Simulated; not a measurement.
# MnSe2 (model structure) sheet: optical absorption

Aim: how much light one layer of MnSe2 (model structure) absorbs, and at which energies. The structure is a model built here, which may or may not match a known phase.

Calculated with an electronic-structure code; DFT, PBE, plane-wave PAW, default files, scalar-relativistic, independent-particle optical response without local fields.

### Step 1. Set-up

The cell holds 3 atoms: 2 Se and 1 Mn. Its edges and angles: a = 3.622 Å, b = 3.622 Å, c = 29.433 Å, α = 90.0°, β = 90.0°, γ = 60.0°. All S replaced by Se in a single layer of MnS2. Vacuum lies along c. The height across the vacuum is the one that the program set for its solve, not the one typed.

### Step 2. Relaxation

Spectra hang on bond lengths, so the cell is first brought to its minimum.

This step: DFT, PBE, plane-wave PAW, default files, scalar-relativistic, relaxation.

Contents of input.yaml:

```yaml
crystal:
  lattice:
    - [3.62226785, 0.0, 0.0]
    - [1.81113393, 3.13697597, 0.0]
    - [0.0, 0.0, 18.61412791]
  atoms:
    - { symbol: Se, position: [0.0, 0.0, 0.57565133] }
    - { symbol: Se, position: [0.66666667, 0.66666667, 0.42434867] }
    - { symbol: Mn, position: [0.33333333, 0.33333333, 0.5], spin: 4.0 }
  periodic: [true, true, false]
magnetization:
  spin_polarized: true
kpoints:
  mp_grid: { grid: [9, 9, 1] }
scf:
  occupations: { method: fermi_dirac, width: 0.05 }
hamiltonian:
  xc: pbe
  pseudopotentials: { kind: paw }
output:
  forces: true
  stress: true
relax:
  f_tol: 0.02
  max_steps: 50
  cell: {}
```

Run with:

```console
$ dft run input.yaml --threads 4 --pin off --max-ram 8192MiB --backend cpu --events-out ev --progress --plain --runs-dir out
```

Numbers of over 12 decimals in the logs are rounded to 6 here.

The log of the run:

```text
Warning: crystal.periodic: the lattice vector that does not repeat stood 0.000° off the slab's normal, 18.614 Å along it as the deck builds it. The run solves the slab on a vector along the normal, 29.433 Å long, with every atom where it was (on the deck's vector they left 15.80 Å outside them, and the widest stretch free of ions among them is 1.41 Å). A fractional position that the run reports is one of the run's ce [...]
crystal.periodic: the lattice vector that does not repeat stood 0.000° off the slab's normal, 18.614 Å along it as the deck builds it. The run solves the slab on a vector along the normal, 29.433 Å long, with every atom where it was (on the deck's vector they left 15.80 Å outside them, and the widest stretch free of ions among them is 1.41 Å). A fractional position that the run reports is one of the run's cell, which [...]
Engine: dft, x86_64-unknown-linux-gnu
Pseudopotentials: kind: paw
Pseudopotential: Se, paw, valence charge 16, recommended cutoff 420 eV (normal), Se.paw
Pseudopotential: Mn, paw, valence charge 15, recommended cutoff 420 eV (normal), Mn.paw
Functional definition: PBE
  parameter kappa = 0.804
  parameter beta = 0.066725
  exchange = pbe_x(kappa = kappa, mu = beta*pi^2/3)
  correlation = pbe_c(beta = beta)
Crystal: 3 atoms, lattice volume = 334.443 Å³
Basis set: ecut = 420 eV, 6435 PW (Γ), exchange–correlation on 50×50×400 points (8 copies of the dense FFT grid, shifted against one another)
Bands: 31, of which v1, the nominal top of the filled ones, is band 24 counted from 1 (23 counted from 0)
Symmetry: 12 space group operations
Space group: P-3m1 (ITA 164), of the structure as read, at distance tolerance 6.9e-5 Å
Magnetic group: BNS 164.85 (UNI 1315), of the structure as read, at distance tolerance 6.9e-5 Å
k-points: 12 of 81
Non-local potential: Se, projectors of the file, l = 0: 2, l = 1: 2, l = 2: 3, l = 3: 1
Non-local potential: Mn, projectors of the file, l = 0: 3, l = 1: 2, l = 2: 3, l = 3: 1
PAW form: soft (Blöchl's): semilocal exchange-correlation on the pseudo side does not see the compensation charge
PAW one-centre angular grid: Se, 590 points (default); XC on 64 Gauss nodes
PAW one-centre angular grid: Mn, 590 points (default); XC on 64 Gauss nodes
Initial density: superposition of atomic densities (neutral atoms: chi_scale 0, normalization atom)
Starting moments: Σ|m| = 4 μB on 1 of 3 sites
Initial wavefunctions: pseudopotential atomic-orbital guess
Functional: x = pbe(κ = 0.804, μ = 0.219515), c = pbe(β = 0.066725)
iter 1 solved again at ethr=1.66e-3 eV; its pass at ethr=3.10e-3 eV (dr2=7.82e-1 eV) is discarded
SCF iter   1: F=—  HF=-14838.264718 eV  |F-HF|=—  |Δ(HF+E_count)|=         —  Δρ=1.39e-2 (↑1.39e-2 ↓8.93e-3)  dr2=7.91e-1  dr2_m=2.35e-1  M=3.012 μB ∫|m|=4.085 μB  β_m=0.30  ethr=1.66e-3  ⟨swp⟩=1.9  Hψ=6004  notcnv=0
Mixer restart at iter 1: flushing history
preconditioner: auto → Resta (q_TF=auto, 1.967 Å⁻¹)  ε∞=1.9  [insulator: Δε(μ)=0.195 eV  Ē_g=9.389 eV  σ=0.050 eV  W_gap=0.70  n_scr=18 (ndim 8)  ℏωp=8.9 eV  f_vac=0.774  D(μ)=0.24/eV (n_scr^D=2)  ε∞_Penn≈1.9  vacuum switching on, ρ_ref=6.4e-3 e/Å³]
spin=Collinear: Resta preconditioning applied to the charge; magnetization (m = ρ↑ − ρ↓) channel mixes plain (no charge-response kernel on spin).
SCF iter   2: F=—  HF=-14838.010590 eV  |F-HF|=—  |Δ(HF+E_count)|=   2.54e-1  Δρ=7.50e-3 (↑5.89e-3 ↓7.50e-3)  dr2=2.70e-1  dr2_m=8.86e-2  M=3.023 μB ∫|m|=4.088 μB  β_m=0.36  ethr=1.66e-3  ⟨swp⟩=3.0  Hψ=1337  notcnv=0  defer=1
preconditioner: auto → LDOS  [metal: Δε(μ)=0.089 eV  Ē_g=9.210 eV  σ=0.050 eV  W_gap=0.37  n_scr=18 (ndim 8)  ℏωp=8.9 eV  f_vac=0.775  D(μ)=0.62/eV (n_scr^D=4)]
spin=Collinear: LDOS preconditioning applied to the charge; magnetization (m = ρ↑ − ρ↓) channel mixes plain (no charge-response kernel on spin).
SCF iter   3: F=—  HF=-14838.091763 eV  |F-HF|=—  |Δ(HF+E_count)|=         —  Δρ=8.55e-3 (↑6.41e-3 ↓8.55e-3)  dr2=1.07e-1  dr2_m=1.54e-1  M=2.962 μB ∫|m|=3.756 μB  β_m=0.36  ethr=5.75e-4  ⟨swp⟩=4.0  Hψ=1525  notcnv=0  defer=21
SCF iter   4: F=—  HF=-14838.243439 eV  |F-HF|=—  |Δ(HF+E_count)|=   1.52e-1  Δρ=5.52e-3 (↑5.09e-3 ↓5.52e-3)  dr2=2.09e-2  dr2_m=8.01e-2  M=2.965 μB ∫|m|=3.720 μB  β_m=0.68  ethr=2.28e-4  ⟨swp⟩=3.6  Hψ=1279  notcnv=0  defer=24
SCF iter   5: F=—  HF=-14838.377201 eV  |F-HF|=—  |Δ(HF+E_count)|=   1.34e-1  Δρ=1.61e-3 (↑1.61e-3 ↓9.19e-4)  dr2=1.85e-2  dr2_m=3.53e-3  M=2.969 μB ∫|m|=3.636 μB  β_m=0.60  ethr=4.44e-5  ⟨swp⟩=3.1  Hψ=1833  notcnv=0  defer=25
SCF iter   6: F=—  HF=-14838.370813 eV  |F-HF|=—  |Δ(HF+E_count)|=   6.39e-3  Δρ=4.24e-4 (↑4.24e-4 ↓3.05e-4)  dr2=5.72e-4  dr2_m=3.21e-4  M=2.967 μB ∫|m|=3.631 μB  β_m=0.72  ethr=3.94e-5  ⟨swp⟩=3.1  Hψ=1306  notcnv=0  defer=25
SCF iter   7: F=—  HF=-14838.371072 eV  |F-HF|=—  |Δ(HF+E_count)|=   2.59e-4  Δρ=1.54e-4 (↑1.16e-4 ↓1.54e-4)  dr2=6.60e-5  dr2_m=4.99e-5  M=2.965 μB ∫|m|=3.618 μB  β_m=0.71  ethr=1.22e-6  ⟨swp⟩=3.4  Hψ=1528  notcnv=0  defer=25
SCF iter   8: F=—  HF=-14838.371102 eV  |F-HF|=—  |Δ(HF+E_count)|=   3.02e-5  Δρ=4.52e-5 (↑2.85e-5 ↓4.52e-5)  dr2=1.46e-5  dr2_m=1.67e-6  M=2.965 μB ∫|m|=3.615 μB  β_m=0.71  ethr=1.40e-7  ⟨swp⟩=2.7  Hψ=1392  notcnv=0  defer=25
SCF iter   9: F=—  HF=-14838.371110 eV  |F-HF|=—  |Δ(HF+E_count)|=   7.71e-6  Δρ=1.23e-5 (↑5.43e-6 ↓1.23e-5)  dr2=5.71e-7  dr2_m=1.75e-7  M=2.965 μB ∫|m|=3.614 μB  β_m=0.78  ethr=3.11e-8  ⟨swp⟩=3.6  Hψ=1545  notcnv=0  defer=25
SCF iter  10: F=—  HF=-14838.371111 eV  |F-HF|=—  |Δ(HF+E_count)|=   5.82e-7  Δρ=2.75e-6 (↑2.66e-6 ↓2.75e-6)  dr2=1.29e-7  dr2_m=9.20e-10  M=2.965 μB ∫|m|=3.614 μB  β_m=0.69  ethr=1.21e-9  ⟨swp⟩=3.5  Hψ=1680  notcnv=0  defer=25
SCF iter  11: F=—  HF=-14838.371111 eV  |F-HF|=—  |Δ(HF+E_count)|=   2.92e-8  Δρ=4.92e-7 (↑3.50e-7 ↓4.92e-7)  dr2=2.10e-9  dr2_m=1.94e-10  M=2.965 μB ∫|m|=3.614 μB  β_m=0.73  ethr=2.75e-10  ⟨swp⟩=2.3  Hψ=982  notcnv=0  defer=25
SCF iter  12: F=-14838.371111 eV  HF=-14838.371111 eV  |F-HF|=5.42e-10  |Δ(HF+E_count)|=  9.35e-10  Δρ=1.28e-7 (↑1.07e-7 ↓1.28e-7)  dr2=9.95e-11  dr2_m=1.42e-11  M=2.965 μB ∫|m|=3.614 μB  ethr=4.47e-12  ⟨swp⟩=2.2  Hψ=2591  notcnv=0
SCF 1 converged in 12 iterations: F = -14838.371111 eV  dr2 = 9.95e-11
  greatest PAW one-centre occupation: 1.001 electrons in one spin orbital (limit 2), on the Mn atom at site 2 (counted from 0), in its partial waves of l = 1
[...]
SCF iter   6: F=—  HF=-14838.431502 eV  |F-HF|=—  |Δ(HF+E_count)|=   2.71e-6  Δρ=7.24e-6 (↑7.24e-6 ↓4.68e-6)  dr2=3.24e-7  dr2_m=2.11e-8  M=2.826 μB ∫|m|=3.260 μB  β_m=0.69  ethr=3.47e-9  ⟨swp⟩=3.2  Hψ=1634  notcnv=0
SCF iter   7: F=—  HF=-14838.431502 eV  |F-HF|=—  |Δ(HF+E_count)|=   7.89e-8  Δρ=1.27e-6 (↑1.21e-6 ↓1.27e-6)  dr2=2.66e-9  dr2_m=3.54e-9  M=2.826 μB ∫|m|=3.260 μB  β_m=0.73  ethr=6.89e-10  ⟨swp⟩=3.4  Hψ=1693  notcnv=0
SCF iter   8: F=-14838.431502 eV  HF=-14838.431502 eV  |F-HF|=9.89e-9  |Δ(HF+E_count)|=   4.48e-8  Δρ=6.32e-7 (↑6.32e-7 ↓6.16e-7)  dr2=4.13e-9  dr2_m=3.20e-10  M=2.826 μB ∫|m|=3.260 μB  ethr=5.67e-12  ⟨swp⟩=2.0  Hψ=2595  notcnv=0
SCF 3 converged in 8 iterations: F = -14838.431502 eV  dr2 = 4.13e-9
relax step   3: F+E_penalty+E_count = -14838.43150194 eV  Δ(F+E_penalty+E_count) = -2.100e-2 eV  max|allowed force component| = 9.470e-2 eV/Å  Δτ_max = 0.0311 Å  P = -0.197 N/m  Ω = 312.710 Å³  energy of the carried Pulay correction = +5.912e-4 eV  fix = [c, alpha, beta]  reactions: c -0.000 N/m  (8 SCF iters, dr2 threshold 3.00e-7 eV, accepted)
[...]
relax step   4: F+E_penalty+E_count = -14838.43355258 eV  Δ(F+E_penalty+E_count) = -2.051e-3 eV  max|allowed force component| = 2.300e-2 eV/Å  Δτ_max = 0.0320 Å  P = +0.308 N/m  Ω = 304.711 Å³  energy of the carried Pulay correction = +8.189e-4 eV  fix = [c, alpha, beta]  reactions: c +0.000 N/m  (7 SCF iters, dr2 threshold 3.00e-7 eV, accepted)
[...]
relax step   5: F+E_penalty+E_count = -14838.43476139 eV  Δ(F+E_penalty+E_count) = -1.209e-3 eV  max|allowed force component| = 2.282e-3 eV/Å  Δτ_max = 0.0092 Å  P = +0.044 N/m  Ω = 307.565 Å³  energy of the carried Pulay correction = +7.370e-4 eV  fix = [c, alpha, beta]  reactions: c +0.000 N/m  (6 SCF iters, dr2 threshold 1.45e-7 eV, accepted)
Basis set: ecut = 420 eV, 6009 PW (Γ), exchange–correlation on 48×48×400 points (8 copies of the dense FFT grid, shifted against one another)
Initial wavefunctions: pseudopotential atomic-orbital guess (no wavefunctions were taken with the density)
iter 1 solved again at ethr=1.19e-6 eV; its pass at ethr=3.10e-3 eV (dr2=5.59e-4 eV) is discarded
SCF iter   1: F=—  HF=-14838.434001 eV  |F-HF|=—  |Δ(HF+E_count)|=         —  Δρ=3.07e-5 (↑2.61e-5 ↓3.07e-5)  dr2=6.28e-6  dr2_m=5.47e-7  M=2.805 μB ∫|m|=3.215 μB  β_m=0.65  ethr=1.19e-6  ⟨swp⟩=5.1  Hψ=7082  notcnv=0
preconditioner: auto → LDOS  [metal: Δε(μ)=0.122 eV  Ē_g=9.126 eV  σ=0.050 eV  W_gap=0.49  n_scr=12 (ndim 8)  ℏωp=9.2 eV  f_vac=0.776  D(μ)=0.66/eV (n_scr^D=4)]
spin=Collinear: LDOS preconditioning applied to the charge; magnetization (m = ρ↑ − ρ↓) channel mixes plain (no charge-response kernel on spin).
SCF iter   2: F=—  HF=-14838.433978 eV  |F-HF|=—  |Δ(HF+E_count)|=   2.29e-5  Δρ=1.52e-5 (↑1.52e-5 ↓1.05e-5)  dr2=9.46e-7  dr2_m=1.27e-7  M=2.805 μB ∫|m|=3.215 μB  β_m=0.56  ethr=1.34e-8  ⟨swp⟩=3.0  Hψ=1527  notcnv=0
SCF iter   3: F=—  HF=-14838.433978 eV  |F-HF|=—  |Δ(HF+E_count)|=   5.30e-7  Δρ=4.09e-6 (↑3.87e-6 ↓4.09e-6)  dr2=1.92e-7  dr2_m=1.31e-8  M=2.805 μB ∫|m|=3.215 μB  β_m=0.52  ethr=2.01e-9  ⟨swp⟩=4.0  Hψ=1670  notcnv=0
SCF iter   4: F=—  HF=-14838.433978 eV  |F-HF|=—  |Δ(HF+E_count)|=   3.11e-7  Δρ=3.38e-6 (↑3.38e-6 ↓2.09e-6)  dr2=1.17e-8  dr2_m=1.38e-8  M=2.805 μB ∫|m|=3.215 μB  β_m=0.62  ethr=4.08e-10  ⟨swp⟩=2.7  Hψ=1309  notcnv=0
SCF iter   5: F=—  HF=-14838.433979 eV  |F-HF|=—  |Δ(HF+E_count)|=   3.00e-7  Δρ=1.28e-6 (↑9.24e-7 ↓1.28e-6)  dr2=2.29e-9  dr2_m=2.52e-9  M=2.805 μB ∫|m|=3.215 μB  β_m=0.72  ethr=2.48e-11  ⟨swp⟩=4.1  Hψ=1757  notcnv=0
SCF iter   6: F=—  HF=-14838.433979 eV  |F-HF|=—  |Δ(HF+E_count)|=   6.36e-8  Δρ=5.47e-7 (↑5.47e-7 ↓1.50e-7)  dr2=4.63e-10  dr2_m=2.77e-10  M=2.805 μB ∫|m|=3.215 μB  β_m=0.77  ethr=4.88e-12  ⟨swp⟩=2.9  Hψ=1559  notcnv=0
SCF iter   7: F=—  HF=-14838.433979 eV  |F-HF|=—  |Δ(HF+E_count)|=   4.42e-9  Δρ=1.28e-7 (↑1.28e-7 ↓1.08e-7)  dr2=1.91e-10  dr2_m=2.03e-12  M=2.805 μB ∫|m|=3.215 μB  β_m=0.68  ethr=1.00e-12  ⟨swp⟩=3.0  Hψ=1511  notcnv=0
SCF iter   8: F=—  HF=-14838.433979 eV  |F-HF|=—  |Δ(HF+E_count)|=   1.37e-9  Δρ=4.76e-8 (↑4.76e-8 ↓2.53e-8)  dr2=7.33e-12  dr2_m=2.81e-12  M=2.805 μB ∫|m|=3.215 μB  β_m=0.69  ethr=1.00e-12  ⟨swp⟩=2.0  Hψ=950  notcnv=0
SCF iter   9: F=-14838.433979 eV  HF=-14838.433979 eV  |F-HF|=1.46e-11  |Δ(HF+E_count)|=  3.20e-10  Δρ=2.10e-8 (↑1.27e-8 ↓2.10e-8)  dr2=4.56e-12  dr2_m=1.18e-13  M=2.805 μB ∫|m|=3.215 μB  ethr=1.00e-12  ⟨swp⟩=6.5  Hψ=3675  notcnv=0
SCF 6 converged in 9 iterations: F = -14838.433979 eV  dr2 = 4.56e-12
relax step   6: F+E_penalty+E_count = -14838.43397884 eV  Δ(F+E_penalty+E_count) = +7.825e-4 eV  max|allowed force component| = 2.261e-3 eV/Å  Δτ_max = 0.0000 Å  P = +0.045 N/m  Ω = 307.565 Å³  fix = [c, alpha, beta]  reactions: c +0.000 N/m  stress off target by 4.53e-2 N/m on what of the cell is left free  SCF on the basis re-selected at this cell (its energy is not comparable with the rows above)  (9 SCF iters)
basis re-selected at this cell: Δ(F+E_penalty+E_count) = +7.825e-4 eV, ΔP = +0.001 N/m vs the last step (what re-selecting the basis moved, of the pressure what is left beyond the Pulay correction that the steps carried, after the strain that the cell walked since its last selection, with what the two solves' SCF thresholds leave and, on support functions, any second-order correction that the steps lacked; it is no measure of the basis error at this ecutwfc). The dense FFT grid was sized anew with the basis: this SCF ran on 24×24×200 points, the steps before it on 25×25×200, so part of this shift can come from that change (see relax.cell in the input reference). [rest of the remark cut]
SCF converged after 9 iterations
Magnetization: 2.8053 μB (24.9027 up, 22.0973 down)
Absolute magnetization: 3.2065 μB (∫|ρ↑−ρ↓|, with the PAW one-centre terms)
Spin contamination: 0.1343 ħ² per cell (⟨S²⟩ above its minimum at these occupations)
Per-site moments (μB) at R_I (Å): [(-0.063616, 1.018188), (-0.063616, 1.018188), (2.795002, 1.018188)]
Free energy (F): -14838.433979 eV
Harris-Foulkes:  -14838.433979 eV  (|F-HF|=1.46e-11)
Internal energy: -14838.428148 eV  (E = F + TS)
E sigma→0 (E₀):  -14838.431063 eV
Entropy (-TS):   -0.005831 eV (-1.944 meV/atom)
Fermi energy:    -5.078007 eV
--- Per-component energies (eV) ---
  E_band       = -1740.678861
  E_kinetic    = 538.999854
  E_local      = -119433.700987  (includes V_loc(G=0)·N_el)
  E_nonlocal   = -947.941042
  E_hartree    = 59152.167159
  E_xc         = -321.305899
  E_vxc        = -340.757421  (∫ρ·V_xc dr)
  E_paw        = -5123.381719  (= ΣΔE_a)
  E_vpaw       = 138.387425  (= ΣTr[D̂ρ^β])
  E_aug_tail   = -0.001211  (compensation charges beyond the density's cutoff)
  E_ewald      = 51296.735697
  E_smearing   = -0.005831  (= −TS)
  E_closure    = 0.000000  (closes the sum)
  Σ components = -14838.433979   (vs F -14838.433979, Δ=0.00e0)
--- Forces (eV/Å), atoms counted from 1 ---
  atom   1  Se    -0.00000000    -0.00000000    -0.00226118
  atom   2  Se     0.00000000     0.00000000     0.00226118
  atom   3  Mn     0.00000000     0.00000000     0.00000000
  max |Σ_I F_I| component: 2.60e-18 eV/Å
--- 2D stress c σ (N/m, compression-positive) ---
        0.045334      -0.000000      -0.000000
       -0.000000       0.045334      -0.000000
       -0.000000      -0.000000       0.000000
  P = ½ c Tr σ = 0.0453 N/m
--- Relaxed structure (5 steps of the walk, 5 accepted, 1 SCFs on fresh bases) ---
  F+E_penalty+E_count = -14838.43397884 eV   max|allowed force component| = 2.261e-3 eV/Å   (the final SCF, on the basis selected at the relaxed cell)
  cell:  # Å, volume = 307.5648 Å³
    - [3.473663, -2.7683212375062394e-9, 0]
    - [1.736831, 3.008280, 0]
    - [0, 0, 29.432734]
  atoms:
    - { symbol: Se, position: [0, 0, 0.365104] }
    - { symbol: Se, position: [0.666667, 0.666667, 0.267325] }
    - { symbol: Mn, position: [0.333333, 0.333333, 0.316215] }
```

Wall time 31 s (4 threads of Intel Xeon Platinum 8175M at 2.50GHz (Skylake/Cascade Lake), shared host); peak memory 0.87 GiB; 1.7 min of CPU time.

With the open boundary the program solves in a cell lengthened to 29.4 Å along the normal; volumes below are of that cell.

The steps of the relaxation:

```
step  energy less that of the first step (eV)  largest force component (eV/Å)  volume (Å³)
   1                                   0.0000                          0.3374       334.44
   2                                  -0.0394                          0.0684       325.25
   3                                  -0.0604                          0.0947       312.71
   4                                  -0.0624                          0.0230       304.71
   5                                  -0.0637                          0.0023       307.56
  6*                                  -0.0629                          0.0023       307.56
```

Relaxation steps marked * repeat the geometry before them on a plane-wave basis chosen anew for their cell, so energy and pressure can jump there.

Forces are held to the 12 operations that the run works with; a distortion that breaks them can't arise in this run.

```
cell as run  before  after  change
      a (Å)   3.622  3.474  -4.1 %
      b (Å)   3.622  3.474  -4.1 %
```

The atoms that moved most (Å, along periodic axes as changes of fractional coordinates times the final cell, across vacuum about the mean position):

```
atom     dx     dy      dz  length
 Se1  0.000  0.000   0.031   0.031
 Se2  0.000  0.000  -0.031   0.031
```

Final coordinates:

```
Se Mn
1.0
     3.47366    0.00000    0.00000
     1.73683    3.00828    0.00000
     0.00000    0.00000   29.43273
Se Mn
2 1
Direct
  0.00000 0.00000 0.36510
  0.66667 0.66667 0.26733
  0.33333 0.33333 0.31621
```

The relaxation ends with a largest force component of 0.0023 eV/Å.

[end of part 1 of 2]

[Logs are printed without paths, hosts, clocks, repeated set-up lines and the standing remarks that a program may print on its own settings, such as how far it seeks lower states.]

[Hosts, paths, dates, database ids (printed as entryN), source tags and the programs' standing remarks are cut or masked in the printed files.]
